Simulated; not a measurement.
In doubt: one-shot GW on d or f shells is unsure, so the values of those runs are not to be relied on.

Two G0W0 runs on FeAs2 (Lollingite).

```xyz
6
Lattice="5.3012 0.0000 0.0000 0.0000 5.9858 0.0000 0.0000 0.0000 2.8822" Properties=species:S:1:pos:R:3 pbc="T T T"
Fe    0.0000    0.0000    0.0000
Fe    2.6506    2.9929    1.4411
As    0.9346    2.1693    0.0000
As    4.3666    3.8165    0.0000
As    3.5852    0.8236    1.4411
As    1.7160    5.1622    1.4411
```

The cell and positions come from the Crystallography Open Database and are kept as given unless a step says otherwise. PAW set soft_2, made with PBE.

The first (start LDA, 4×2×6 mesh, 381 empty bands, screening to 150 eV; 1 × NVIDIA H100 80GB HBM3 (shared by 6 runs) with 3 threads of AMD EPYC 7R13 (Zen 3), shared host) gave, on its mesh: starting gap 0.27 eV, G0W0 gap 0.38 eV, RPA ε∞ (mean) 36.06, 93 s.

Question: The second changes start from LDA to LDA+U(Fe-d,10). What does it give?

It gave: starting gap 0.59 eV, G0W0 gap 1.43 eV, RPA ε∞ (mean) 26.05, 1.7 min. The G0W0 gap moves by +1.05 eV, +0.32 eV from the start and +0.73 eV from the correction.

Limits: not at the basis limit; mesh may overstate the screening; no spin polarisation; d states lean on the start; no spin-orbit coupling; coarse k mesh.

[Paths, hosts, dates, memory and timing lines, banners, echoed tables and standing remarks are left out of the program output.]

[Logs are printed without paths, hosts, clocks, repeated set-up lines and the standing remarks that a program may print on its own settings, such as how far it seeks lower states.]

[Runs of the session that timed out or met a known fault of the program may be left out.]

[Cells called generated may have been cut or substituted from an entry of the Crystallography Open Database or the Materials Project.]

[Hosts, paths, dates, database ids (printed as entryN), source tags and the programs' standing remarks are cut or masked in the printed files.]
